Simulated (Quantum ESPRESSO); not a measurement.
# Grüneisen parameters and expansion of ZrO2 (Fm-3m), part 2 of 8

Wanted: mode Grüneisen parameters of ZrO2 and a free-energy fit over volumes.

Quantum ESPRESSO 7.5; DFT LDA, scalar-relativistic, plane waves, GBRV ultrasoft pseudopotentials.

So far. Step 2 (Probe on a coarse mesh): The start is under -6.3 GPa at this level and looks like an insulator or semiconductor on this mesh.

The database entry behind the starting cell differs from later determinations by our own check (about 0.5 % short), so it need not match the best structure at ambient conditions.

## (3) Finding the static equilibrium

Phonons are second derivatives about a minimum, so cell and atoms are relaxed first, inside the symmetry of the start.

File relax.in:

```
&CONTROL
  calculation   = 'vc-relax'
  prefix        = 'x'
  outdir        = './tmp'
  pseudo_dir    = './pseudo'
  tprnfor       = .true.
  tstress       = .true.
  forc_conv_thr = 2.0d-05
  etot_conv_thr = 1.0d-07
  nstep         = 40
/
&SYSTEM
  ibrav       = 0
  nat         = 3
  ntyp        = 2
  ecutwfc     = 45.0
  ecutrho     = 270.0
  occupations = 'fixed'
  nbnd        = 14
/
&ELECTRONS
  conv_thr         = 1.0d-11
  mixing_beta      = 0.7
  electron_maxstep = 100
/
&IONS
/
&CELL
  press_conv_thr = 0.1
/
ATOMIC_SPECIES
 Zr     91.2240  Zr.upf
 O      15.9990  O.upf
CELL_PARAMETERS angstrom
     0.000000000    2.535000000    2.535000000
     2.535000000    0.000000000    2.535000000
     2.535000000    2.535000000    0.000000000
ATOMIC_POSITIONS crystal
 Zr     0.000000000   0.000000000   0.000000000
 O      0.250000000   0.250000000   0.250000000
 O      0.750000000   0.750000000   0.750000000
K_POINTS automatic
 8 8 8 0 0 0
```

On the command line:

```
$ OMP_NUM_THREADS=1 mpirun -n 4 pw.x -nk 4 -in relax.in > relax.out
```

The program printed:

```text
[banner, memory and clock lines left out]
Program PWSCF v.7.5

     Message from routine setup:
     using ibrav=0 with symmetry is DISCOURAGED, use correct ibrav instead

     G-vector sticks info

     bravais-lattice index     =            0
     lattice parameter (alat)  =       6.7747  a.u.
     unit-cell volume          =     219.8672 (a.u.)^3
     number of atoms/cell      =            3
     number of atomic types    =            2
     number of electrons       =        24.00
     number of Kohn-Sham states=           14
     kinetic-energy cutoff     =      45.0000  Ry
     charge density cutoff     =     270.0000  Ry
     scf convergence threshold =      1.0E-11
     mixing beta               =       0.7000
     number of iterations used =            8  plain     mixing
     energy convergence thresh.=      1.0E-07
     force convergence thresh. =      2.0E-05
     press convergence thresh. =      1.0E-01
     Exchange-correlation= SLA  PZ   NOGX NOGC
                           (   1   1   0   0   0   0   0)
     nstep                     =           40

     celldm(1)=   6.774727  celldm(2)=   0.000000  celldm(3)=   0.000000
     celldm(4)=   0.000000  celldm(5)=   0.000000  celldm(6)=   0.000000

     crystal axes: (cart. coord. in units of alat)
               a(1) = (   0.000000   0.707107   0.707107 )
               a(2) = (   0.707107   0.000000   0.707107 )
               a(3) = (   0.707107   0.707107   0.000000 )

     reciprocal axes: (cart. coord. in units 2 pi/alat)
               b(1) = ( -0.707107  0.707107  0.707107 )
               b(2) = (  0.707107 -0.707107  0.707107 )
               b(3) = (  0.707107  0.707107 -0.707107 )

     PseudoPot. # 1 for Zr read from file:
     ./pseudo/Zr.upf
     Pseudo is Ultrasoft + core correction, Zval = 12.0
     Using radial grid of  887 points,  6 beta functions with:
                l(1) =   0
                l(2) =   0
                l(3) =   1
                l(4) =   1
                l(5) =   2
                l(6) =   2
     Q(r) pseudized with  6 coefficients,  rinner =    1.200   1.200   1.200
                                                       1.200   1.200

     PseudoPot. # 2 for O  read from file:
     ./pseudo/O.upf
     Pseudo is Ultrasoft + core correction, Zval =  6.0
     Using radial grid of  737 points,  5 beta functions with:
                l(1) =   0
                l(2) =   0
                l(3) =   1
                l(4) =   1
                l(5) =   2
     Q(r) pseudized with  8 coefficients,  rinner =    0.900   0.900   0.900
                                                       0.900   0.900

     atomic species   valence    mass     pseudopotential
     Zr               12.00    91.22400     Zr( 1.00)
     O                 6.00    15.99900     O ( 1.00)

     48 Sym. Ops., with inversion, found

   Cartesian axes

     site n.     atom                  positions (alat units)
         1        Zr     tau(   1) = (   0.0000000   0.0000000   0.0000000  )
         2        O      tau(   2) = (   0.3535534   0.3535534   0.3535534  )
         3        O      tau(   3) = (   1.0606602   1.0606602   1.0606602  )

     number of k points=    29
                       cart. coord. in units 2pi/alat
        k(    1) = (   0.0000000   0.0000000   0.0000000), wk =   0.0039062
        k(    2) = (   0.0883883   0.0883883  -0.0883883), wk =   0.0312500
        k(    3) = (   0.1767767   0.1767767  -0.1767767), wk =   0.0312500
        k(    4) = (   0.2651650   0.2651650  -0.2651650), wk =   0.0312500
        k(    5) = (  -0.3535534  -0.3535534   0.3535534), wk =   0.0156250
        k(    6) = (   0.1767767   0.0000000   0.0000000), wk =   0.0234375
        k(    7) = (   0.2651650   0.0883883  -0.0883883), wk =   0.0937500
        k(    8) = (   0.3535534   0.1767767  -0.1767767), wk =   0.0937500
        k(    9) = (  -0.2651650  -0.4419417   0.4419417), wk =   0.0937500
        k(   10) = (  -0.1767767  -0.3535534   0.3535534), wk =   0.0937500
        k(   11) = (  -0.0883883  -0.2651650   0.2651650), wk =   0.0937500
        k(   12) = (   0.0000000  -0.1767767   0.1767767), wk =   0.0468750
        k(   13) = (   0.3535534   0.0000000   0.0000000), wk =   0.0234375
        k(   14) = (   0.4419417   0.0883883  -0.0883883), wk =   0.0937500
        k(   15) = (  -0.1767767  -0.5303301   0.5303301), wk =   0.0937500
        k(   16) = (  -0.0883883  -0.4419417   0.4419417), wk =   0.0937500
[...]
Dense  grid:    16457 G-vectors     FFT dimensions: (  36,  36,  36)

     Smooth grid:     8873 G-vectors     FFT dimensions: (  30,  30,  30)

     Check: negative core charge=   -0.000003

     Initial potential from superposition of free atoms

     starting charge      23.9982, renormalised to      24.0000

     negative rho (up, down):  6.076E-02 0.000E+00
     Starting wfcs are   21 randomized atomic wfcs

     per-process dynamical memory:    25.4 Mb

     Self-consistent Calculation

     iteration #  1     ecut=    45.00 Ry     beta= 0.70
     Davidson diagonalization with overlap
     ethr =  1.00E-02,  avg # of iterations =  2.0

     negative rho (up, down):  6.309E-02 0.000E+00

     total energy              =    -163.80517188 Ry
     estimated scf accuracy    <       1.09920557 Ry

     iteration #  2     ecut=    45.00 Ry     beta= 0.70
     Davidson diagonalization with overlap
     ethr =  4.58E-03,  avg # of iterations =  4.2

     negative rho (up, down):  6.323E-02 0.000E+00

     total energy              =    -163.77765932 Ry
     estimated scf accuracy    <       2.75496084 Ry

     iteration #  3     ecut=    45.00 Ry     beta= 0.70
     Davidson diagonalization with overlap
     ethr =  4.58E-03,  avg # of iterations =  2.8

     negative rho (up, down):  6.365E-02 0.000E+00

     total energy              =    -164.35666949 Ry
     estimated scf accuracy    <       0.01789073 Ry

     iteration #  4     ecut=    45.00 Ry     beta= 0.70
     Davidson diagonalization with overlap
     ethr =  7.45E-05,  avg # of iterations =  3.2

     negative rho (up, down):  6.452E-02 0.000E+00

     total energy              =    -164.35518699 Ry
     estimated scf accuracy    <       0.01196008 Ry

     iteration #  5     ecut=    45.00 Ry     beta= 0.70
     Davidson diagonalization with overlap
     ethr =  4.98E-05,  avg # of iterations =  2.3

     negative rho (up, down):  6.485E-02 0.000E+00

     total energy              =    -164.35808940 Ry
     estimated scf accuracy    <       0.00023630 Ry

     iteration #  6     ecut=    45.00 Ry     beta= 0.70
     Davidson diagonalization with overlap
[...]
3        O      tau(   3) = (   1.0519210   1.0519210   1.0519210  )

     number of k points=    29
                       cart. coord. in units 2pi/alat
[...]
k(   22) = (   0.3564907   0.1782453   0.0000000), wk =   0.0937500
        k(   23) = (  -0.2673680  -0.4456133   0.6238586), wk =   0.1875000
        k(   24) = (  -0.1782453  -0.3564907   0.5347360), wk =   0.0937500
        k(   25) = (  -0.1782453  -0.5347360   0.7129813), wk =   0.0937500
        k(   26) = (  -0.0891227  -0.4456133   0.6238586), wk =   0.1875000
        k(   27) = (  -0.0000000  -0.3564907   0.5347360), wk =   0.0937500
        k(   28) = (  -0.7129813   0.1782453   0.0000000), wk =   0.0468750
        k(   29) = (  -0.7129813   0.3564907   0.0000000), wk =   0.0234375

     Dense  grid:    16145 G-vectors     FFT dimensions: (  36,  36,  36)

     Smooth grid:     8801 G-vectors     FFT dimensions: (  30,  30,  30)

     Check: negative core charge=   -0.000003

     Initial potential from superposition of free atoms

     starting charge      23.9982, renormalised to      24.0000

[...]
Starting wfcs are   21 randomized atomic wfcs

     per-process dynamical memory:    35.5 Mb

     Self-consistent Calculation

[...]
total energy              =    -164.35921784 Ry
[...]
iteration # 11     ecut=    45.00 Ry     beta= 0.70
     Davidson diagonalization with overlap
     ethr =  1.48E-10,  avg # of iterations =  2.3

[...]
total energy              =    -164.35921785 Ry
     estimated scf accuracy    <          9.6E-11 Ry

     iteration # 12     ecut=    45.00 Ry     beta= 0.70
     Davidson diagonalization with overlap
     ethr =  4.00E-13,  avg # of iterations =  5.1

[...]
total energy              =    -164.35921785 Ry
     estimated scf accuracy    <          8.3E-10 Ry

     iteration # 13     ecut=    45.00 Ry     beta= 0.70
     Davidson diagonalization with overlap
     ethr =  4.00E-13,  avg # of iterations =  5.0

     negative rho (up, down):  6.454E-02 0.000E+00

     total energy              =    -164.35921785 Ry
     estimated scf accuracy    <          1.3E-09 Ry

     iteration # 14     ecut=    45.00 Ry     beta= 0.70
     Davidson diagonalization with overlap
     ethr =  4.00E-13,  avg # of iterations =  3.6

     negative rho (up, down):  6.454E-02 0.000E+00

     total energy              =    -164.35921785 Ry
     estimated scf accuracy    <          3.2E-10 Ry

     iteration # 15     ecut=    45.00 Ry     beta= 0.70
     Davidson diagonalization with overlap
     ethr =  4.00E-13,  avg # of iterations =  1.0

     negative rho (up, down):  6.454E-02 0.000E+00

     total energy              =    -164.35921785 Ry
     estimated scf accuracy    <          2.2E-10 Ry

     iteration # 16     ecut=    45.00 Ry     beta= 0.70
     Davidson diagonalization with overlap
     ethr =  4.00E-13,  avg # of iterations =  1.0

     negative rho (up, down):  6.454E-02 0.000E+00

     total energy              =    -164.35921785 Ry
     estimated scf accuracy    <          1.4E-10 Ry

     iteration # 17     ecut=    45.00 Ry     beta= 0.70
     Davidson diagonalization with overlap
     ethr =  4.00E-13,  avg # of iterations =  2.6

     negative rho (up, down):  6.454E-02 0.000E+00

     total energy              =    -164.35921785 Ry
     estimated scf accuracy    <          4.9E-12 Ry

     iteration # 18     ecut=    45.00 Ry     beta= 0.70
     Davidson diagonalization with overlap
     ethr =  1.00E-13,  avg # of iterations =  2.1

     negative rho (up, down):  6.454E-02 0.000E+00

     End of self-consistent calculation

          k = 0.0000 0.0000 0.0000 (  1067 PWs)   bands (ev):

[...]
k = 0.0891 0.0891-0.0891 (  1085 PWs)   bands (ev):

[...]
k = 0.1782 0.1782-0.1782 (  1089 PWs)   bands (ev):

[...]
k = 0.2674 0.2674-0.2674 (  1095 PWs)   bands (ev):

[...]
k = 0.1782 0.0000 0.0000 (  1082 PWs)   bands (ev):

[...]
k = 0.2674 0.0891-0.0891 (  1089 PWs)   bands (ev):

[...]
k = 0.3565 0.1782-0.1782 (  1094 PWs)   bands (ev):

[...]
k = 0.0000-0.1782 0.1782 (  1087 PWs)   bands (ev):

[...]
k = 0.3565 0.0000 0.0000 (  1094 PWs)   bands (ev):

[...]
k = 0.4456 0.0891-0.0891 (  1081 PWs)   bands (ev):

[...]
k =-0.0891-0.4456 0.4456 (  1102 PWs)   bands (ev):

[...]
k = 0.0000-0.3565 0.3565 (  1097 PWs)   bands (ev):

[...]
k = 0.5347 0.0000 0.0000 (  1090 PWs)   bands (ev):

[...]
k =-0.0891-0.6239 0.6239 (  1098 PWs)   bands (ev):

[...]
k =-0.0000-0.5347 0.5347 (  1101 PWs)   bands (ev):

[...]
k =-0.7130 0.0000 0.0000 (  1106 PWs)   bands (ev):

[...]
k = 0.3565 0.1782 0.0000 (  1090 PWs)   bands (ev):

   -35.1678 -13.6329 -13.2781 -13.1832  -4.3323  -3.5485   7.6376   8.0411
[...]
k =-0.2674-0.4456 0.6239 (  1090 PWs)   bands (ev):

   -35.1510 -13.7624 -13.3883 -13.2175  -4.0719  -3.5320   7.6697   8.3953
[...]
k =-0.1782-0.3565 0.5347 (  1108 PWs)   bands (ev):

   -35.1440 -13.8110 -13.4341 -13.2344  -4.1003  -3.3723   7.6769   8.3175
[...]
k =-0.1782-0.5347 0.7130 (  1084 PWs)   bands (ev):

   -35.1441 -13.8220 -13.3789 -13.2743  -3.8684  -3.6208   7.1639   8.3925
     8.8763  10.9142  11.4113  11.4906  16.6984  17.0502

          k =-0.0891-0.4456 0.6239 (  1094 PWs)   bands (ev):

   -35.1371 -13.7770 -13.5314 -13.2873  -3.8442  -3.4930   7.1976   8.2155
     9.4297  10.3400  11.2482  11.9804  16.7762  17.1934

          k =-0.0000-0.3565 0.5347 (  1100 PWs)   bands (ev):

   -35.1399 -13.6934 -13.6005 -13.2598  -3.7710  -3.6185   7.5327   8.1004
     9.4747   9.9271  11.4202  11.7231  16.6405  17.2519

          k =-0.7130 0.1782 0.0000 (  1094 PWs)   bands (ev):

   -35.1342 -13.8913 -13.4202 -13.3161  -3.9909  -3.3028   6.6027   8.7022
     9.4744  10.6499  10.9895  12.3947  16.5867  17.3388

          k =-0.7130 0.3565 0.0000 (  1084 PWs)   bands (ev):

   -35.1342 -13.6642 -13.6642 -13.3188  -3.6359  -3.6359   7.5116   7.6160
    10.0337  10.0337  11.0650  12.2828  17.0044  17.1810

     highest occupied, lowest unoccupied level (ev):    12.4974   15.8462

!    total energy              =    -164.35921785 Ry
     estimated scf accuracy    <          9.8E-14 Ry

     The total energy is the sum of the following terms:
     one-electron contribution =     -21.61904164 Ry
     hartree contribution      =      26.39324776 Ry
     xc contribution           =     -32.34616301 Ry
     ewald contribution        =    -136.78726097 Ry

     convergence has been achieved in  18 iterations

     negative rho (up, down):  6.454E-02 0.000E+00

     Forces acting on atoms (cartesian axes, Ry/au):

     atom    1 type  1   force =    -0.00000000   -0.00000000    0.00000000
     atom    2 type  2   force =     0.00000000   -0.00000000    0.00000000
     atom    3 type  2   force =    -0.00000000    0.00000000   -0.00000000

     Total force =     0.000000     Total SCF correction =     0.000000

     Computing stress (Cartesian axis) and pressure

     negative rho (up, down):  6.454E-02 0.000E+00
          total   stress  (Ry/bohr**3)                   (kbar)     P=        0.34
   0.00000231   0.00000000   0.00000000            0.34        0.00        0.00
  -0.00000000   0.00000231  -0.00000000           -0.00        0.34       -0.00
   0.00000000  -0.00000000   0.00000231            0.00       -0.00        0.34

     XML data file, charge density, pseudopotentials, collected wavefunctions
```

Run time: 16 s. Hardware: 4 MPI ranks of Arm Neoverse V2, shared host; 63 s of CPU time.

Relaxation path:

```
step  energy less that of the first step (eV)  largest force (eV/Å)  volume (Å³)
   1                                   0.0000                0.0000        32.58
   2                                  -0.0144                0.0000        31.54
   3                                  -0.0160                0.0000        31.79
   4                                  -0.0160                0.0000        31.78
   5                                  -0.0160                0.0000        31.78
   6                                  -0.0152                0.0000        31.78
```

```
conventional cell, symmetrised  before  after  change
                         a (Å)   5.070  5.028  -0.8 %
                         b (Å)   5.070  5.028  -0.8 %
                         c (Å)   5.070  5.028  -0.8 %
              volume (Å³/atom)   10.86  10.59  -2.5 %
```

Final coordinates:

```
CELL_PARAMETERS angstrom
0.00000 2.51411 2.51411
2.51411 0.00000 2.51411
2.51411 2.51411 0.00000
ATOMIC_POSITIONS crystal
Zr 0.00000 0.00000 0.00000
O 0.25000 0.25000 0.25000
O 0.75000 0.75000 0.75000
```

This step gave:

```yaml
volume_per_atom: 10.59 Å³
pressure: 0.034 GPa
gap_on_the_k_mesh: 3.349 eV
```

After the last step pw.x solved the final cell once more on a basis chosen for it, which moves the energy without moving the atoms.

(Part 2 of 8 ends here.)

[Logs are printed without paths, hosts, clocks, repeated set-up lines and the standing remarks that a program may print on its own settings, such as how far it seeks lower states.]

[Hosts, paths, dates, database ids (printed as entryN), source tags and the programs' standing remarks are cut or masked in the printed files.]

[A step with changed settings may run another functional than the one named; its input shows which.]

[Of the runs on displaced cells, only some may be shown.]
